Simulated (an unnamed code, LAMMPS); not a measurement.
## Site preference of a vacancy of La in amorphous 35La2O3-65GeO2 (mol %) (96 atoms)

At which site of amorphous 35La2O3-65GeO2 (mol %) (96 atoms) does a vacancy of La cost least, and what about the site decides it?

Main program and level: unnamed code; Kohn-Sham DFT, PBE, PAW (set soft_2), plane waves.

### 1. Starting point

The cell holds 96 atoms: 18 La, 17 Ge and 61 O. Its edges and angles: a = 11.702 Å, b = 11.702 Å, c = 11.702 Å, α = 90.0°, β = 90.0°, γ = 90.0°. 96 atoms (18 Nd, 17 Ge, 61 O) placed at random at 5.25 g/cm³, melted at 5000 K for 10 ps at fixed volume with the Morse and Coulomb pair potential with partial charges (Pedone, Malavasi, Menziani, Cormack and Segre, J. Phys. Chem. B 110, 11780 (2006)). Quenched from 5000 K to 300 K at 50 K/ps and fixed volume, held 10 ps at zero pressure, then minimised at fixed cell. Then Nd was replaced by La and the cell scaled by 1.016 (the potential has no terms for the new elements, so the cell is a start for a DFT relaxation).

Limits known from the start: The quench rate of 50 K/ps is many orders above laboratory rates, so the cell is likely richer in defects and strain than a real sample. The network of bonds at the start is that of the classical potential that made the cell, and needn't be the one that DFT or experiment would give. Sampling is at Γ alone, for a cell whose shortest periodic width is 12 Å. Spin–orbit coupling is left out, which matters for the levels of the heavy elements.

### 2. Single point at the start

A single point comes first, to see the forces before anything moves.

Input file input.yaml:

```yaml
crystal:
  lattice:
    - [11.70239, 0.0, 0.0]
    - [0.0, 11.70239, 0.0]
    - [0.0, 0.0, 11.70239]
  atoms:
    - { symbol: La, position: [0.49085, 0.66038, 0.75742] }
    - { symbol: La, position: [0.09918, 0.33785, 0.02884] }
    - { symbol: La, position: [0.4295, 0.4535, 0.11099] }
    - { symbol: La, position: [0.47294, 0.78443, 0.25989] }
    - { symbol: La, position: [0.35663, 0.12247, 0.07584] }
    - { symbol: La, position: [0.79712, 0.39618, 0.22287] }
    - { symbol: La, position: [0.763, 0.177, 0.4997] }
    - { symbol: La, position: [0.1565, 0.90442, 0.26043] }
    - { symbol: La, position: [0.26965, 0.74698, 0.016] }
    - { symbol: La, position: [0.84906, 0.67184, 0.69369] }
    - { symbol: La, position: [0.19038, 0.55137, 0.27397] }
    - { symbol: La, position: [0.96235, 0.26289, 0.72721] }
    - { symbol: La, position: [0.97136, 0.63627, 0.05374] }
    - { symbol: La, position: [0.23766, 0.32356, 0.62263] }
    - { symbol: La, position: [0.86428, 0.68416, 0.37213] }
    - { symbol: La, position: [0.96702, 0.92839, 0.54663] }
    - { symbol: La, position: [0.73971, 0.00035, 0.76735] }
    - { symbol: La, position: [0.63376, 0.07608, 0.22218] }
    - { symbol: Ge, position: [0.9925, 0.86755, 0.87755] }
    - { symbol: Ge, position: [0.8918, 0.9792, 0.24363] }
    - { symbol: Ge, position: [0.67233, 0.4258, 0.66871] }
    - { symbol: Ge, position: [0.4094, 0.04152, 0.74293] }
    - { symbol: Ge, position: [0.63505, 0.87025, 0.5169] }
    - { symbol: Ge, position: [0.11373, 0.54271, 0.82667] }
    - { symbol: Ge, position: [0.54573, 0.89766, 0.95933] }
    - { symbol: Ge, position: [0.75667, 0.79787, 0.05865] }
    - { symbol: Ge, position: [0.58133, 0.51808, 0.40338] }
    - { symbol: Ge, position: [0.787, 0.25611, 0.96768] }
    - { symbol: Ge, position: [0.17682, 0.67656, 0.57805] }
    - { symbol: Ge, position: [0.46161, 0.27012, 0.36836] }
    - { symbol: Ge, position: [0.66654, 0.52228, 0.97521] }
    - { symbol: Ge, position: [0.29402, 0.91978, 0.51419] }
    - { symbol: Ge, position: [0.94861, 0.43432, 0.47111] }
    - { symbol: Ge, position: [0.16259, 0.0897, 0.8511] }
    - { symbol: Ge, position: [0.44887, 0.32369, 0.82267] }
    - { symbol: O, position: [0.74968, 0.23025, 0.11078] }
    - { symbol: O, position: [0.04921, 0.36796, 0.55706] }
    - { symbol: O, position: [0.37914, 0.00262, 0.60255] }
    - { symbol: O, position: [0.93273, 0.25285, 0.93631] }
    - { symbol: O, position: [0.78578, 0.3331, 0.64699] }
    - { symbol: O, position: [0.15628, 0.97183, 0.48576] }
    - { symbol: O, position: [0.90755, 0.85665, 0.75328] }
    - { symbol: O, position: [0.59949, 0.45799, 0.54023] }
    - { symbol: O, position: [0.29098, 0.92532, 0.11398] }
    - { symbol: O, position: [0.04234, 0.00657, 0.87115] }
    - { symbol: O, position: [0.95336, 0.44977, 0.11055] }
    - { symbol: O, position: [0.17509, 0.60059, 0.70591] }
    - { symbol: O, position: [0.26952, 0.79311, 0.59201] }
    - { symbol: O, position: [0.28604, 0.0087, 0.82508] }
    - { symbol: O, position: [0.55992, 0.79405, 0.62087] }
    - { symbol: O, position: [0.24233, 0.39095, 0.16529] }
    - { symbol: O, position: [0.52221, 0.9839, 0.81996] }
    - { symbol: O, position: [0.14533, 0.16752, 0.72617] }
    - { symbol: O, position: [0.36132, 0.63757, 0.16722] }
    - { symbol: O, position: [0.73327, 0.15754, 0.87519] }
    - { symbol: O, position: [0.0991, 0.39632, 0.81383] }
    - { symbol: O, position: [0.82262, 0.71573, 0.178] }
    - { symbol: O, position: [0.11528, 0.78775, 0.89234] }
    - { symbol: O, position: [0.86692, 0.32927, 0.404] }
    - { symbol: O, position: [0.9489, 0.87565, 0.34003] }
    - { symbol: O, position: [0.97307, 0.59485, 0.83608] }
    - { symbol: O, position: [0.5239, 0.01436, 0.05293] }
    - { symbol: O, position: [0.49432, 0.41558, 0.32931] }
    - { symbol: O, position: [0.74412, 0.6484, 0.97834] }
    - { symbol: O, position: [0.43669, 0.301, 0.96918] }
    - { symbol: O, position: [0.43507, 0.19058, 0.24463] }
    - { symbol: O, position: [0.22062, 0.59406, 0.46547] }
    - { symbol: O, position: [0.59635, 0.90352, 0.37642] }
    - { symbol: O, position: [0.04117, 0.73609, 0.55885] }
    - { symbol: O, position: [0.40842, 0.19039, 0.76058] }
    - { symbol: O, position: [0.6347, 0.47768, 0.11613] }
    - { symbol: O, position: [0.11568, 0.71873, 0.17857] }
    - { symbol: O, position: [0.90735, 0.82136, 0.99007] }
    - { symbol: O, position: [0.52235, 0.6501, 0.39671] }
    - { symbol: O, position: [0.59837, 0.21701, 0.39632] }
    - { symbol: O, position: [0.72008, 0.53151, 0.35164] }
    - { symbol: O, position: [0.19747, 0.17265, 0.9685] }
    - { symbol: O, position: [0.32996, 0.87986, 0.37527] }
    [... 12 atom lines left out ...]
    - { symbol: O, position: [0.9996, 0.51972, 0.35793] }
    - { symbol: O, position: [0.52701, 0.53722, 0.92369] }
    - { symbol: O, position: [0.59829, 0.80256, 0.09735] }
    - { symbol: O, position: [0.81632, 0.06676, 0.33682] }
    - { symbol: O, position: [0.7445, 0.39896, 0.9359] }
    - { symbol: O, position: [0.7838, 0.93973, 0.14748] }
kpoints:
  mp_grid: { grid: [1, 1, 1] }
hamiltonian:
  xc: pbe
scf:
  occupations: { method: gaussian, width: 0.05 }
output:
  forces: true
```

The run is started by

```console
$ dft run input.yaml --threads 4 --pin off --max-ram 8192MiB --backend cpu --events-out ev --progress --plain --runs-dir out
```

Numbers of over 12 decimals in the logs are rounded to 6 here.

The program printed:

```text
Engine: dft, aarch64-unknown-linux-gnu
Pseudopotentials: kind: paw
Pseudopotential: La, paw, valence charge 11, recommended cutoff 420 eV (normal), La.paw
Pseudopotential: Ge, paw, valence charge 14, recommended cutoff 420 eV (normal), Ge.paw
Pseudopotential: O, paw, valence charge 6, recommended cutoff 420 eV (normal), O.paw
[... 5 lines on functional and potentials left out ...]
Crystal: 96 atoms, lattice volume = 1602.595 Å³
Basis set: ecut = 420 eV, 31439 PW (Γ), exchange–correlation on 160×160×160 points (8 copies of the dense FFT grid, shifted against one another)
Bands: 497, of which v1, the nominal top of the filled ones, is band 401 counted from 1 (400 counted from 0)
Symmetry: 1 space group operations
Space group: P1 (ITA 1), of the structure as read, at distance tolerance 1.2e-4 Å
k-points: 1
[... 7 lines on functional and potentials left out ...]
Initial density: superposition of atomic densities (neutral atoms: chi_scale 0, normalization atom), corrected by the library's trained network
Initial wavefunctions: pseudopotential atomic-orbital guess
Functional: x = pbe(κ = 0.804, μ = 0.219515), c = pbe(β = 0.066725)
SCF iter   1: F=—  HF=-220210.361544 eV  |F-HF|=—  |Δ(HF+E_count)|=         —  Δρ=3.12e-3  dr2=1.72e-1  ethr=1.77e-3  ⟨swp⟩=5.0  Hψ=2000  notcnv=0
preconditioner: auto → Resta (q_TF=auto, 2.431 Å⁻¹)  ε∞=3.8  [insulator: Δε(μ)=3.066 eV  Ē_g=15.397 eV  σ=0.050 eV  W_gap=1.00  n_scr=388 (ndim 8)  ℏωp=25.7 eV  f_vac=0.140  D(μ)=0.00/eV (n_scr^D=0)  ε∞_Penn≈3.8]
SCF iter   2: F=—  HF=-220210.353654 eV  |F-HF|=—  |Δ(HF+E_count)|=   7.89e-3  Δρ=1.63e-3  dr2=2.98e-2  ethr=2.14e-5  ⟨swp⟩=2.0  Hψ=975  notcnv=0  defer=89
SCF iter   3: F=—  HF=-220210.357590 eV  |F-HF|=—  |Δ(HF+E_count)|=   3.94e-3  Δρ=7.15e-4  dr2=9.23e-3  ethr=3.71e-6  ⟨swp⟩=2.0  Hψ=654  notcnv=0  defer=57
automatic band count: iteration 3 solves 465 bands in place of 497: the levels show a gap, and the empty bands left out lie too high to hold charge; the band table lists the bands solved (type scf.n_extra_bands for more)
SCF iter   4: F=—  HF=-220210.360303 eV  |F-HF|=—  |Δ(HF+E_count)|=   2.71e-3  Δρ=2.39e-4  dr2=9.35e-4  ethr=1.15e-6  ⟨swp⟩=2.0  Hψ=673  notcnv=0  defer=57
SCF iter   5: F=—  HF=-220210.360428 eV  |F-HF|=—  |Δ(HF+E_count)|=   1.24e-4  Δρ=1.28e-4  dr2=2.78e-4  ethr=1.17e-7  ⟨swp⟩=2.0  Hψ=675  notcnv=0  defer=57
SCF iter   6: F=—  HF=-220210.360517 eV  |F-HF|=—  |Δ(HF+E_count)|=   8.91e-5  Δρ=4.56e-5  dr2=3.67e-5  ethr=3.47e-8  ⟨swp⟩=2.0  Hψ=802  notcnv=0  defer=57
SCF iter   7: F=—  HF=-220210.360764 eV  |F-HF|=—  |Δ(HF+E_count)|=   2.48e-4  Δρ=2.21e-5  dr2=8.11e-6  ethr=4.57e-9  ⟨swp⟩=2.0  Hψ=808  notcnv=0  defer=57
SCF iter   8: F=—  HF=-220210.360770 eV  |F-HF|=—  |Δ(HF+E_count)|=   5.40e-6  Δρ=8.35e-6  dr2=1.25e-6  ethr=1.01e-9  ⟨swp⟩=2.0  Hψ=673  notcnv=0  defer=57
SCF iter   9: F=—  HF=-220210.360771 eV  |F-HF|=—  |Δ(HF+E_count)|=   1.15e-6  Δρ=3.78e-6  dr2=2.66e-7  ethr=1.56e-10  ⟨swp⟩=3.0  Hψ=809  notcnv=0  defer=57
SCF iter  10: F=-220210.360771 eV  HF=-220210.360771 eV  |F-HF|=4.14e-8  |Δ(HF+E_count)|=   2.12e-7  Δρ=1.60e-6  dr2=4.82e-8  ethr=1.25e-11  ⟨swp⟩=4.0  Hψ=1661  notcnv=0
SCF 1 converged in 10 iterations: F = -220210.360771 eV  dr2 = 4.82e-8
  greatest PAW one-centre occupation: 0.999 electrons in one spin orbital (limit 2), on the Ge atom at site 25 (counted from 0), in its partial waves of l = 2
SCF converged after 10 iterations
Free energy (F): -220210.360771 eV
Harris-Foulkes:  -220210.360771 eV  (|F-HF|=4.14e-8)
Internal energy: -220210.360771 eV  (E = F + TS)
E sigma→0 (E₀):  -220210.360771 eV
Fermi energy:    7.576901 eV
--- Per-component energies (eV) ---
  E_band       = -4661.184965
  E_kinetic    = 16048.466644
  E_local      = -89924.439313  (includes V_loc(G=0)·N_el)
  E_nonlocal   = 11909.055650
  E_hartree    = 37817.441118
  E_xc         = -8284.236921
  E_vxc        = -9487.324448  (∫ρ·V_xc dr)
  E_paw        = -141603.754610  (= ΣΔE_a)
  E_vpaw       = -8841.970415  (= ΣTr[D̂ρ^β])
  E_aug_tail   = 0.154217  (compensation charges beyond the density's cutoff)
  E_ewald      = -46173.047557
  E_smearing   = -0.000000  (= −TS)
  E_closure    = -0.000000  (closes the sum)
  Σ components = -220210.360771   (vs F -220210.360771, Δ=0.00e0)
--- Forces (eV/Å), atoms counted from 1 ---
  atom   1  La     0.70257010    -0.10741775    -0.29181938
  atom   2  La    -0.59442200     0.93954506    -0.42586152
  atom   3  La     1.04676531     0.08556435    -0.37006247
  atom   4  La     0.59310971    -0.61165760     0.72857577
  atom   5  La     0.19575544    -0.55992748    -0.46460991
  atom   6  La    -0.01025550     0.31434478    -0.52803055
  atom   7  La    -0.46734310     0.46585738    -0.14252986
  atom   8  La    -0.83031987     0.14667121     0.23138625
  atom   9  La    -0.50304121     0.51535338    -0.53454738
  atom  10  La     0.44400306    -1.45727426     0.00759352
  atom  11  La    -0.24783008     0.17899144     0.93269615
  atom  12  La    -0.92319035     0.39940603     0.85747508
  atom  13  La    -0.17453343     0.01823812    -0.95728829
  atom  14  La     1.15417544     0.36314503     0.21002247
[...]
atom  95  O      0.60327864     0.28654978    -0.95187014
  atom  96  O     -1.20456308     0.19032999    -0.52907631
  max |Σ_I F_I| component: 6.47e-5 eV/Å
```

Run time: 27 s. Hardware: 4 threads of Arm Neoverse V2, shared host; peak memory 2.4 GiB.

In the SCF lines HF is the Harris–Foulkes energy and dr2 the Hartree energy of the density residual, in eV; the loop may stop once dr2 is under the threshold and the program's other checks hold. Hψ counts applications of the Hamiltonian.

The r.m.s. force at the start is 0.70 eV/Å.

### 3. Relaxation

The atoms are relaxed in the fixed cell, aiming at the force tolerance of the input.

Input file input.yaml:

```yaml
crystal:
  lattice:
    - [11.70239, 0.0, 0.0]
    - [0.0, 11.70239, 0.0]
    - [0.0, 0.0, 11.70239]
  atoms:
    [... the 96 atom lines of step 2 ...]
kpoints:
  mp_grid: { grid: [1, 1, 1] }
hamiltonian:
  xc: pbe
scf:
  occupations: { method: gaussian, width: 0.05 }
output:
  forces: true
relax:
  f_tol: 0.05
  max_steps: 120
```

The program printed:

```text
[...]
Crystal: 96 atoms, lattice volume = 1602.595 Å³
Basis set: ecut = 420 eV, 31439 PW (Γ), exchange–correlation on 160×160×160 points (8 copies of the dense FFT grid, shifted against one another)
Bands: 497, of which v1, the nominal top of the filled ones, is band 401 counted from 1 (400 counted from 0)
Symmetry: 1 space group operations
[...]
k-points: 1
[...]
SCF iter   1: F=—  HF=-220210.361545 eV  |F-HF|=—  |Δ(HF+E_count)|=         —  Δρ=3.12e-3  dr2=1.72e-1  ethr=1.77e-3  ⟨swp⟩=5.0  Hψ=2000  notcnv=0
[...]
SCF iter   5: F=—  HF=-220210.360676 eV  |F-HF|=—  |Δ(HF+E_count)|=   1.45e-4  Δρ=1.27e-4  dr2=2.78e-4  ethr=1.18e-7  ⟨swp⟩=2.0  Hψ=675  notcnv=0  defer=89
SCF iter   6: F=-220210.360755 eV  HF=-220210.360746 eV  |F-HF|=9.39e-6  |Δ(HF+E_count)|=   6.98e-5  Δρ=4.61e-5  dr2=3.77e-5  ethr=7.79e-9  ⟨swp⟩=3.0  Hψ=1805  notcnv=0
SCF 1 converged in 6 iterations: F = -220210.360755 eV  dr2 = 3.77e-5
[...]
relax step   1: F+E_penalty+E_count = -220210.36075547 eV  Δ(F+E_penalty+E_count) = +0.000e0 eV  max|allowed force component| = 1.706e0 eV/Å  Δτ_max = 0.0000 Å  (6 SCF iters, dr2 threshold 6.25e-5 eV, accepted)
[...]
relax step   2: F+E_penalty+E_count = -220212.86833529 eV  Δ(F+E_penalty+E_count) = -2.508e0 eV  max|allowed force component| = 1.853e0 eV/Å  Δτ_max = 0.1954 Å  (8 SCF iters, dr2 threshold 1.00e-4 eV, accepted)
[...]
relax step   3: F+E_penalty+E_count = -220214.12165372 eV  Δ(F+E_penalty+E_count) = -1.253e0 eV  max|allowed force component| = 6.503e-1 eV/Å  Δτ_max = 0.1192 Å  (7 SCF iters, dr2 threshold 1.00e-4 eV, accepted)
relax step   4: F+E_penalty+E_count = -220214.93180600 eV  Δ(F+E_penalty+E_count) = -8.102e-1 eV  max|allowed force component| = 4.550e-1 eV/Å  Δτ_max = 0.2000 Å  (7 SCF iters, dr2 threshold 5.21e-5 eV, accepted)
relax step   5: F+E_penalty+E_count = -220215.35926463 eV  Δ(F+E_penalty+E_count) = -4.275e-1 eV  max|allowed force component| = 2.552e-1 eV/Å  Δτ_max = 0.1949 Å  (8 SCF iters, dr2 threshold 2.55e-5 eV, accepted)
relax step   6: F+E_penalty+E_count = -220215.57473503 eV  Δ(F+E_penalty+E_count) = -2.155e-1 eV  max|allowed force component| = 2.600e-1 eV/Å  Δτ_max = 0.2000 Å  (7 SCF iters, dr2 threshold 2.05e-5 eV, accepted)
relax step   7: F+E_penalty+E_count = -220215.81715457 eV  Δ(F+E_penalty+E_count) = -2.424e-1 eV  max|allowed force component| = 2.640e-1 eV/Å  Δτ_max = 0.1908 Å  (7 SCF iters, dr2 threshold 2.13e-5 eV, accepted)
relax step   8: F+E_penalty+E_count = -220215.98580265 eV  Δ(F+E_penalty+E_count) = -1.686e-1 eV  max|allowed force component| = 2.348e-1 eV/Å  Δτ_max = 0.1951 Å  (6 SCF iters, dr2 threshold 6.97e-5 eV, accepted)
relax step   9: F+E_penalty+E_count = -220216.05425521 eV  Δ(F+E_penalty+E_count) = -6.845e-2 eV  max|allowed force component| = 6.126e-1 eV/Å  Δτ_max = 0.1953 Å  (7 SCF iters, dr2 threshold 4.36e-5 eV, accepted)
relax step  10: F+E_penalty+E_count = -220216.27128377 eV  Δ(F+E_penalty+E_count) = -2.170e-1 eV  max|allowed force component| = 2.310e-1 eV/Å  Δτ_max = 0.2000 Å  (7 SCF iters, dr2 threshold 1.00e-4 eV, accepted)
relax step  11: F+E_penalty+E_count = -220216.30807374 eV  Δ(F+E_penalty+E_count) = -3.679e-2 eV  max|allowed force component| = 5.506e-1 eV/Å  Δτ_max = 0.2000 Å  (9 SCF iters, dr2 threshold 7.59e-6 eV, accepted)
relax step  12: F+E_penalty+E_count = -220216.36444149 eV  Δ(F+E_penalty+E_count) = -5.637e-2 eV  max|allowed force component| = 3.586e-1 eV/Å  Δτ_max = 0.0577 Å  (6 SCF iters, dr2 threshold 4.31e-5 eV, accepted)
relax step  13: F+E_penalty+E_count = -220216.42192990 eV  Δ(F+E_penalty+E_count) = -5.749e-2 eV  max|allowed force component| = 1.750e-1 eV/Å  Δτ_max = 0.2000 Å  (7 SCF iters, dr2 threshold 5.45e-5 eV, accepted)
relax step  14: F+E_penalty+E_count = -220216.44523200 eV  Δ(F+E_penalty+E_count) = -2.330e-2 eV  max|allowed force component| = 3.063e-1 eV/Å  Δτ_max = 0.1032 Å  (7 SCF iters, dr2 threshold 7.29e-6 eV, accepted)
relax step  15: F+E_penalty+E_count = -220216.46099548 eV  Δ(F+E_penalty+E_count) = -1.576e-2 eV  max|allowed force component| = 2.218e-1 eV/Å  Δτ_max = 0.2000 Å  (7 SCF iters, dr2 threshold 2.23e-5 eV, accepted)
relax step  16: F+E_penalty+E_count = -220216.48909761 eV  Δ(F+E_penalty+E_count) = -2.810e-2 eV  max|allowed force component| = 1.996e-1 eV/Å  Δτ_max = 0.2000 Å  (7 SCF iters, dr2 threshold 2.58e-5 eV, accepted)
relax step  17: F+E_penalty+E_count = -220216.45164677 eV  Δ(F+E_penalty+E_count) = +3.745e-2 eV  max|allowed force component| = 2.994e-1 eV/Å  Δτ_max = 0.2000 Å  (7 SCF iters, dr2 threshold 2.09e-5 eV, rejected (line search))
relax step  18: F+E_penalty+E_count = -220216.51316057 eV  Δ(F+E_penalty+E_count) = -2.406e-2 eV  max|allowed force component| = 7.919e-2 eV/Å  Δτ_max = 0.0889 Å  (10 SCF iters, accepted)
relax step  19: F+E_penalty+E_count = -220216.51410916 eV  Δ(F+E_penalty+E_count) = -9.486e-4 eV  max|allowed force component| = 5.613e-2 eV/Å  Δτ_max = 0.0876 Å  (9 SCF iters, accepted)
relax step  20: F+E_penalty+E_count = -220216.51767277 eV  Δ(F+E_penalty+E_count) = -3.564e-3 eV  max|allowed force component| = 5.410e-2 eV/Å  Δτ_max = 0.0493 Å  (9 SCF iters, accepted)
[...]
relax step  21: F+E_penalty+E_count = -220216.51891813 eV  Δ(F+E_penalty+E_count) = -1.245e-3 eV  max|allowed force component| = 2.048e-2 eV/Å  Δτ_max = 0.0199 Å  (8 SCF iters, accepted)
SCF converged after 8 iterations
Free energy (F): -220216.518918 eV
[...]
Internal energy: -220216.518918 eV  (E = F + TS)
E sigma→0 (E₀):  -220216.518918 eV
Fermi energy:    7.511558 eV
[...]
Σ components = -220216.518918   (vs F -220216.518918, Δ=0.00e0)
--- Forces (eV/Å), atoms counted from 1 ---
  atom   1  La    -0.00098154     0.00003107     0.00188271
  atom   2  La     0.00151074     0.00508353     0.00349796
  atom   3  La    -0.00109164    -0.00068625     0.00004331
  atom   4  La    -0.00341990    -0.00268656    -0.01176459
[...]
atom  96  O     -0.00162651    -0.00128740    -0.00283226
  max |Σ_I F_I| component: 2.97e-5 eV/Å
--- Relaxed structure (21 steps of the walk, 20 accepted, 0 SCFs on fresh bases) ---
  F+E_penalty+E_count = -220216.51891813 eV   max|allowed force component| = 2.048e-2 eV/Å
  atoms:
    - { symbol: La, position: [0.472508, 0.628657, 0.709750] }
    - { symbol: La, position: [0.125589, 0.361663, 0.00359335] }
    - { symbol: La, position: [0.438681, 0.453646, 0.098556] }
    - { symbol: La, position: [0.485517, 0.727132, 0.309727] }
[...]
- { symbol: O, position: [0.781565, 0.948517, 0.184262] }
```

It took 7 min on 4 threads; peak memory 2.4 GiB.

The relaxation converged after 21 steps, 6.16 eV below its start, with a largest force component of 0.020 eV/Å.

(Part 1 of 3 ends here.)

[Logs are printed without paths, hosts, clocks, repeated set-up lines and the standing remarks that a program may print on its own settings, such as how far it seeks lower states.]

[Hosts, paths, dates, database ids (printed as entryN), source tags and the programs' standing remarks are cut or masked in the printed files.]
